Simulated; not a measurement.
## SnO2 (P4_2/mnm):Br_O, thermodynamic levels from a 72-atom cell

Aim: at which Fermi levels does Br_O in SnO2 (P4_2/mnm) change its charge? The model is a cell of 72 host atoms with 1 O taken out and 1 Br put in.

Method: place-levels on PBEsol runs: charge-transition levels and formation energies with image-charge correction and potential alignment at the atomic sites; PAW set soft_1.

The experiments to compare with:

For SnO2, rutile (bulk crystal), “Study on the Photocatalytic Properties of Flower-Shaped SnO2” (2022, pmc:9565917) quotes earlier work: band gap (experimental gap quoted from earlier work) 3.6 eV [literature value quoted in passing in the paper's theory part; sample, method and …].

This is a report of a sequence of runs, with most program output left out.

## Step 1: The starting structure

The cell holds 72 atoms: 24 Sn, 47 O and 1 Br. Its edges and angles: a = 9.537 Å, b = 9.538 Å, c = 9.634 Å, α = 90.0°, β = 90.0°, γ = 90.0°. It derives from SnO2 (space group P4_2/mnm). Nearest the centre at fractional (0.403, 0.597, 0.500): Br28 at 0.00 Å, Sn25 at 2.07 Å, Sn68 at 2.07 Å, Sn62 at 2.07 Å, O47 at 2.61 Å, O69 at 2.92 Å, O63 at 2.92 Å, O33 at 2.92 Å.

Structure file:

Known beforehand: the electronic dielectric constant, (4.60, 4.60, 4.91), and the static one, (13.48, 13.48, 10.41), from a response run on this crystal (DFPT, PBEsol) at that run's own cell.

The cell's shortest repeat is 9.5 Å.

## Step 2: What was run first

Levels follow from differences of total energies between charge states, each relaxed by itself.

Each atom starts 0.05 Å or so off its site in a random direction: a symmetric start keeps its symmetry, and would miss off-centre moves and Jahn–Teller distortions. Forces are taken at one point at (¼, ¼, ¼). The cell holds 1 electron fewer than the neutral one, with a uniform background that keeps it neutral on the whole.

The sampling was tested on the host first: at the k-points planned (1x1x1 shifted 0.25 0.25 0.25) its energy lies 0.000 eV an atom from the dense-mesh value, under the bound of 0.02 eV set for this test; that bounds the host's error, not the defect's.

One of the inputs; charge, spin and start change from state to state.

Input file qp1.relax/input.yaml:

```yaml
crystal:
  lattice:
    - [4.76829321, 0.0, 0.0]
    - [0.0, 4.76893569, 0.0]
    - [0.0, 0.0, 3.21137958]
  atoms:
    - { symbol: Sn, position: [0.5, 0.5, 0.5] }
    - { symbol: Sn, position: [0.0, 0.0, 0.0] }
    - { symbol: O, position: [0.3062512, 0.30634092, 0.0] }
    - { symbol: O, position: [0.8062512, 0.19365908, 0.5] }
    - { symbol: O, position: [0.1937488, 0.80634092, 0.5] }
    - { symbol: O, position: [0.6937488, 0.69365908, 0.0] }
  supercell: [2, 2, 3]
  defects: [{ substitution: { at: 27, symbol: Br } }]
total_charge: 1
basis:
  ecutwfc: 420
  xc_grid: 2
hamiltonian:
  xc: pbesol
  pseudopotentials: { kind: paw, paw: { folder: soft_1 }, xc_functional: pbe }
kpoints:
  mp_grid: { grid: [1, 1, 1], shift: [0.25, 0.25, 0.25] }
scf:
  occupations: { method: fixed }
  max_iter: 60
output:
  forces: true
  charged_corrections: { epsilon: [4.6, 4.6, 4.91], static_epsilon: [13.48, 13.48, 10.41] }
relax:
  f_tol: 0.02
  max_steps: 80
  random_displacement: { amplitude: 0.05, seed: 1448 }
checkpoint:
  write: "../qp1.relax.run"
  compress: false
  write_wavefunctions: true
  write_every: 100000
```

The run is started by

```console
$ dft run input.yaml --threads 4 --pin off --max-ram 7536MiB --backend cpu --events-out ev --progress --plain --runs-dir out
```

Defect states can disperse in a cell of this size, so the energy is taken again at a 2×2×2 shifted mesh, on the relaxed structure.

The run of this state that the levels use, under PBEsol:

Input file qp1.point/input.yaml:

```yaml
crystal:
  checkpoint: "../qp1.relax.run"
  host: checkpoint
total_charge: 1
basis:
  ecutwfc: 420
  xc_grid: 2
hamiltonian:
  xc: pbesol
  pseudopotentials: { kind: paw, paw: { folder: soft_1 }, xc_functional: pbe }
kpoints:
  mp_grid: { grid: [2, 2, 2], shift: [0.5, 0.5, 0.5] }
scf:
  occupations: { method: fermi_dirac, width: 0.01 }
  max_iter: 60
output:
  forces: true
  eigenvalues: true
  charged_corrections:
    epsilon: [4.6, 4.6, 4.91]
    static_epsilon: [13.48, 13.48, 10.41]
    defect_position: [0.403126, 0.59683, 0.5]
  eigenstates: { localisation: true }
  populations: true
  band_densities: [{ bands: [v1, v1] }, { bands: [c1, c1] }]
  write_density: true
  write_potential: true
  volumetric_format: npy
checkpoint:
  read: "../qp1.relax.run"
  write: "../qp1.point.run"
  compress: false
  write_wavefunctions: false
  write_every: 100000
```

Relaxations under PBEsol at one point at (¼, ¼, ¼); times on 4 threads of Intel Xeon Platinum 8223CL at 3.00GHz (Skylake/Cascade Lake), shared host:

```
charge  moment (μB)  occupations    outcome  steps  largest displacement against the far atoms (Å)     time
     0            1        fixed  converged      8                                            0.51  2.9 min
    +1            0        fixed  converged      8                                            0.53     93 s
```

Single points under PBEsol at a 2×2×2 shifted mesh; times on 4 threads of Intel Xeon Platinum 8223CL at 3.00GHz (Skylake/Cascade Lake), shared host:

```
charge  moment (μB)  occupations    outcome     time
     0            1  fermi-dirac  converged  3.3 min
    +1            0  fermi-dirac  converged     85 s
```

Distances (Å) from Br28 to the nearest atoms after relaxation with PBEsol:

```
charge  moment (μB)       1.       2.       3.      4.      5.      6.
     0            1  Sn 2.43  Sn 2.50  Sn 2.50  O 2.78  O 2.78  O 2.79
    +1            0  Sn 2.44  Sn 2.50  Sn 2.50  O 2.77  O 2.77  O 2.78
```

## Step 3: Placing the levels, PBEsol

A charged cell interacts with its images and the background, and its potential has another zero than the host's. place-levels removes the first by a point-charge model, screened by the static dielectric constant since the ions have relaxed around the charge, and the second by comparing potentials at atoms far from the defect.

The host is a run of the defect-free crystal in the same cutoffs, grids and k-points, so that basis and sampling errors cancel in part in the differences. The host is run in a cell of 6 atoms on a matching mesh. Its band edges are searched through the zone by a band path, so the gap is smaller than, or equal to, that on the mesh. Chemical potentials are energies per atom of O (O2 molecule) and Br (solid Br2 (Cmce)), run with the same functional and cutoff.

Input file levels.point.yaml:

```yaml
host:
  run: host.point.run
states: [q0_M1.point.run, qp1.point.run]
geometry_from:
  q0_M1.point.run: q0_M1.relax.run
  qp1.point.run: qp1.relax.run
  host.point.run: host.relax.run
chemical_potentials:
  O:
    energy: -558.291301
    dataset: <sha256 of the dataset>
  Br:
    energy: -2736.484622
    dataset: "<sha256 of the dataset>"
epsilon: [4.6, 4.6, 4.91]
static_epsilon: [13.48, 13.48, 10.41]
vertical:
  - { from: qp1.point.run, to: qp1.point_neutral.run }
```

The run is started by

```console
$ dft place-levels levels.point.yaml -- --threads 4 --pin off --max-ram 7536MiB
```

Run time: 0.26 s. Hardware: 4 threads of Intel Xeon Platinum 8223CL at 3.00GHz (Skylake/Cascade Lake), shared host.

Under PBEsol the gap is 0.92 eV, (+1/0) 0.93 (outside the gap) (with band filling) eV.

Levels between the charges placed, in eV above the valence top:

|  | gap (eV) | (+1/0) |
| --- | --- | --- |
| PBEsol | 0.92 | 0.93 |

Corrections by state:

| charge | moment (μB) | image terms and alignment (eV) | band filling (eV) | ε used | over the lowest of its charge, as the program ranks them, band filling apart (eV) |
| --- | --- | --- | --- | --- | --- |
| +1 | 0.0 | 0.387 | - | principal values (10.41, 13.48, 13.48) | 0.000 |
| 0 | 1.0 | 0.000 | -0.976 | - | 0.000 |

The charged structures listed were also run neutral, and place-levels reads from each pair, by the potential or the spins, how wide the charge is by which they differ; that can be the carrier of either run.

| charge | rms radius (Å) | spread where it is widest against the cell (Å) | wide from (Å) | reading |
| --- | --- | --- | --- | --- |
| +1 | 7.0 | 4.16 | 1.65 | wide |

The neutral runs of these pairs need not share the spin of the lowest neutral state, and very wide values only mean spread over the cell.

From the program's caveats on the states, each cut to its opening words:

- charge +1: it parts from the run at its places by a charge that spreads by about 4.2 Å along one vector (1.7 Å or more is wide), by its potential at epsilon [4.6, 4.6, [...]
- charge +1: its displacements don't fall off away from the defect: farther atoms stand 0.07 Å off the host's places
- charge 0 (1 μB): a band-filling correction moves a carrier to the host's band edge, which changes its energy by -0.976 eV
- charge 0 (1 μB): its displacements don't fall off away from the defect: farther atoms stand 0.072 Å off the host's places

Formation energies (eV), elemental references (Δμ(O) = 0.00 eV, Δμ(Br) = 0.00 eV):

```
charge  Fermi level at the valence top  at the conduction bottom
    +1                            3.49                      4.41
     0                            4.42                      4.42
```

## Step 4: Effect of the sampling

The relaxations' own energies give the levels at their sampling, for comparison.

Input file levels.relax_mesh.yaml:

```yaml
host:
  run: host.relax.run
states: [q0_M1.relax.run, qp1.relax.run]
chemical_potentials:
  O:
    energy: -558.291301
    dataset: <sha256 of the dataset>
  Br:
    energy: -2736.484622
    dataset: "<sha256 of the dataset>"
```

The run is started by

```console
$ dft place-levels levels.relax_mesh.yaml -- --threads 4 --pin off --max-ram 7536MiB
```

It took 0.1 s on 4 threads.

Levels between neighbouring charges, in eV above the valence top:

```csv
,gap (eV),(+1/0)
"one point at (¼, ¼, ¼)",0.92,0.93
a 2×2×2 shifted mesh,0.92,0.93
```

Going from one point at (¼, ¼, ¼) to a 2×2×2 shifted mesh moves formation energies against the elements by up to 0.00 eV; band-filling terms, which differ between samplings, are in these energies.

## Step 5: Placing the levels, r2SCAN

r2SCAN on the same structure is run to see how far the result rests on the functional, though not on the errors that semilocal functionals share; the sampling changes too, to one point at (¼, ¼, ¼), so differences hold both changes.

Input file qp1.r2scan/input.yaml:

```yaml
crystal:
  checkpoint: "../qp1.relax.run"
  host: checkpoint
total_charge: 1
basis:
  ecutwfc: 500
  xc_grid: 2
hamiltonian:
  xc: r2scan
  pseudopotentials: { kind: paw, paw: { folder: soft_1 } }
kpoints:
  mp_grid: { grid: [1, 1, 1], shift: [0.25, 0.25, 0.25] }
scf:
  occupations: { method: fermi_dirac, width: 0.01 }
  max_iter: 60
output:
  forces: true
  eigenvalues: true
  charged_corrections:
    epsilon: [4.6, 4.6, 4.91]
    static_epsilon: [13.48, 13.48, 10.41]
    defect_position: [0.403126, 0.59683, 0.5]
checkpoint:
  write: "../qp1.r2scan.run"
  compress: false
  write_wavefunctions: false
  write_every: 100000
```

The job ended after 30 s (4 threads; peak memory 2.6 GiB).

Input file levels.r2scan.yaml:

```yaml
host:
  run: host.r2scan.run
states: [q0_M1.r2scan.run, qp1.r2scan.run]
geometry_from:
  q0_M1.r2scan.run: q0_M1.relax.run
  qp1.r2scan.run: qp1.relax.run
  host.r2scan.run: host.relax.run
chemical_potentials:
  O:
    energy: -565.989614
    dataset: <sha256 of the dataset>
  Br:
    energy: -2792.869391
    dataset: "<sha256 of the dataset>"
```

The run is started by

```console
$ dft place-levels levels.r2scan.yaml -- --threads 4 --pin off --max-ram 7536MiB
```

Run time: 0.18 s. Hardware: 4 threads.

Under r2SCAN the gap is 1.70 eV, (+1/0) 1.71 (outside the gap) (with band filling) eV.

## Step 6: The ladder

Levels between neighbouring charges, in eV above each run's own valence top:

```
                                        gap (eV)  (+1/0)  CPU time a state at this stage (restarts are quicker than cold starts)
            PBEsol, 2×2×2 shifted mesh      0.92    0.93                                                                 8.9 min
r2SCAN on PBEsol structures, (¼, ¼, ¼)      1.70    1.71                                                                 3.3 min
```

## Step 7: What came out

```yaml
gap_of_the_host: 0.92 eV (PBEsol)
level_plus_1_over_0: 0.93 eV above the valence top, past the conduction bottom (1.91 eV above the valence top without the band-filling term)
lowest_of_the_charges_placed_just_above_the_valence_top_0p02_ev: +1
lowest_of_the_charges_placed_just_below_the_conduction_bottom_0p02_ev: +1
lowest_formation_energy_at_mid_gap_of_the_charges_run_elemental_references: 3.95 eV
```

**Reading.** Of the charges placed (0 and +1), +1 is the lowest from 0.02 eV above the valence top to 0.02 eV below the conduction bottom, a gap of 0.92 eV. Charges above +1 and below 0 were not placed, so these runs say nothing of levels that involve them. States placed: +1 at 0 μB; 0 at 1 μB. Other spin states or structures, where not listed, weren't placed. The program finds carriers beyond a band edge of the host and adds a band-filling term at charge 0 (-0.98 eV); steps to such a charge show no bound level, and a defect level inside a band would be read the same way. Br is taken at its element; compounds, which aren't counted here, bound the chemical potentials and would shift these formation energies. Going from one point at (¼, ¼, ¼) to a 2×2×2 shifted mesh moves formation energies against the elements by up to 0.00 eV; band-filling terms, which differ between samplings, are in these energies. Keep in mind: PBEsol makes the gap too small and tends to spread out bound carriers; where a gas molecule sets a chemical potential or the host's formation energy, its binding is uncorrected; spin–orbit coupling, which can matter with heavy atoms, is left out.

Comparison with the measured values:

```
                             quantity  measured           PBEsol           r2SCAN
band gap (least gap of the host) (eV)       3.6  0.92 (-2.68 eV)  1.70 (-1.90 eV)
```

Measured values from pmc:9565917 (2022).

**Verdict.** For the band gap, of the levels listed nearest comes r2SCAN (-1.90 eV) and farthest PBEsol (-2.68 eV). Local and semilocal functionals usually give gaps below the measured ones. Spin-orbit coupling, left out here, can change the gap with such heavy elements. Zero-point and thermal motion shift the measured gap.

[Logs are printed without paths, hosts, clocks, repeated set-up lines and the standing remarks that a program may print on its own settings, such as how far it seeks lower states.]

[Hosts, paths, dates, database ids (printed as entryN), source tags and the programs' standing remarks are cut or masked in the printed files.]

[Where a table of states has a column of steps, it counts the stored structures, which are thinned; the runs took as many ionic steps or more.]

[A defect's name tells the site on which it was built; relaxed atoms can leave that site.]

[For some hosts the program warned that the k-mesh of the response run may be too coarse for force constants and the static dielectric constant; such warnings are not shown here.]
